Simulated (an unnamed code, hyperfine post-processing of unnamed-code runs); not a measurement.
# A contact shift by hand: 7Li in LiCoBO3

A spin-polarised calculation (DFT, PBEsol+U, plane-wave PAW, default files (PAW set soft_2), collinear spin, scalar-relativistic; the unnamed code) with all Co moments parallel (S = 1.5 each) puts a spin density ρ↑ − ρ↓ of -0.002355 e/Å³, counted along the moments, at one Li nucleus (6 Co through links of 99 to 105° (6)). Take g = 2, spin-only moments and Θ = 0 K (a pure Curie law); γ/2π of 7Li is 16.5483 MHz/T.

**Task.** Find the contact field, the hyperfine constant and the contact shift at 298 K and 250 K, supposing that the crystal is a paramagnet with these local moments at both.

1. A spin density ρ_s carries a moment density μB ρ_s, and the contact field is B_c = (2μ₀/3) μB ρ_s. For 1 e/Å³ that is 7.769 T, so B_c = -0.0183 T.

2. With H = A S·I summed over the ions, A = γB_c/(2πS) = 16.5483 × −0.0183 / 1.5 = -0.202 MHz.

3. In a field B0 the paramagnet reaches only a fraction of saturation, M/M_sat = g μB (S + 1) B0 / [3 k_B (T − Θ)]. At 298 K this is 3.7568e-03 per tesla, or 3.53 % at 9.4 T.

4. The shift is that fraction of B_c over B0, so B0 drops out: δ = -0.0183 × 3.7568e-03 × 10⁶ = -69 ppm at 298 K.

5. At 250 K it scales by (298 − Θ)/(250 − Θ) = 1.192, to -82 ppm.

6. The sign says that the spin at the nucleus is opposite to the Co moments, as where spin polarisation outweighs delocalisation. Over this level and the 2 others of the session's ladder with the same moment and an open gap (any hybrids aside), the field runs from -0.0270 to -0.0183 T. Spin flips in this cell gave a rough Θ of -80 K, not relied on, which would scale the first shift by 0.79. Orbital and pseudocontact parts are not included.

Cost of the run (unnamed code, SCF and fields at the nuclei, PBEsol+U, spin-polarised, LiCoBO3, 18 atoms, k-mesh 4×8×4, cutoff 420 eV): 98 s of wall time on 4 threads of Arm Neoverse V1, shared host.

[Hosts, paths, dates, database ids (printed as entryN), source tags and the programs' standing remarks are cut or masked in the printed files.]
